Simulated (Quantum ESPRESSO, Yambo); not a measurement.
Related calculations, starting from BN (R3m).

```xyz
2
Lattice="1.2511 0.7223 3.3729 -1.2511 0.7223 3.3729 0.0000 -1.4447 3.3729" Properties=species:S:1:pos:R:3 pbc="T T T"
B     0.0000    0.0000   10.1155
N     0.0000    0.0000    3.3672
```

The cell and positions are those that the Materials Project relaxed with its own functionals (PBE, PBE+U or r2SCAN), kept fixed. This is not the form that BN usually takes at ambient conditions.

G0W0 on LDA (4×4×4 mesh, Godby-Needs plasmon pole) with the screening cutoff raised and the other setting held. Program: Yambo 5.3.0.

| run | 1000 × cutoff^(−3/2) (eV^(−3/2)) | G0W0 gap (eV) |
| --- | --- | --- |
| 58 bands, screening to 442.2 eV | 0.1075 | 6.444 |
| 58 bands, screening to 353.7 eV | 0.1503 | 6.444 |
| 58 bands, screening to 142.9 eV | 0.5854 | 6.423 |
| 58 bands, screening to 88.4 eV | 1.203 | 6.362 |

Fit the values against 1000 × cutoff^(−3/2) by a straight line and predict the withheld run, 58 bands, screening to 285.7 eV (1000 × cutoff^(−3/2) = 0.2071). How good is the prediction?

Least squares: the means are x = 0.5116 and y = 6.418 eV; Σ(x − x̄)(y − ȳ) = -0.05856 and Σ(x − x̄)² = 0.7775, so the slope is -0.07532.

G0W0: 6.457 −0.0753 x eV, with an r.m.s. residual of 0.006 eV. It predicts 6.441 eV; the run gave 6.442 eV, a miss of +0.001 eV, 1 % of the range of the series. The prediction is good.

With all rows in place the slope between neighbours lies between -0.0992 and -0.01652, so the series is no line and its intercept is not to be trusted; the two rows nearest to it give 6.446 eV.

Bands and cutoff are coupled, so one setting never gives the basis limit.

Limits: not at the basis limit; coarse k mesh.

Measured cost of this study's runs, whether or not they are used above (LDA, BN, 2 atoms, cutoff 72 Ry), all on 4 MPI ranks of Arm Neoverse V1, shared host:

| program | run | k-mesh | bands | wall time |
| --- | --- | --- | --- | --- |
| Quantum ESPRESSO's pw.x | SCF | 10×10×10 | – | 8.4 s |
| Quantum ESPRESSO's pw.x | states at fixed density | 4×4×4 | 219 | 17 s |

Each time is that of one step. Some steps read the files of earlier runs, which need not all be listed here.

[Paths, hosts, dates, memory and timing lines, banners, echoed tables and standing remarks are left out of the program output.]

[Logs are printed without paths, hosts, clocks, repeated set-up lines and the standing remarks that a program may print on its own settings, such as how far it seeks lower states.]

[Runs of the session that timed out or met a known fault of the program may be left out.]

[Hosts, paths, dates, database ids (printed as entryN), source tags and the programs' standing remarks are cut or masked in the printed files.]

[This study's Quantum ESPRESSO runs used version 7.5.]
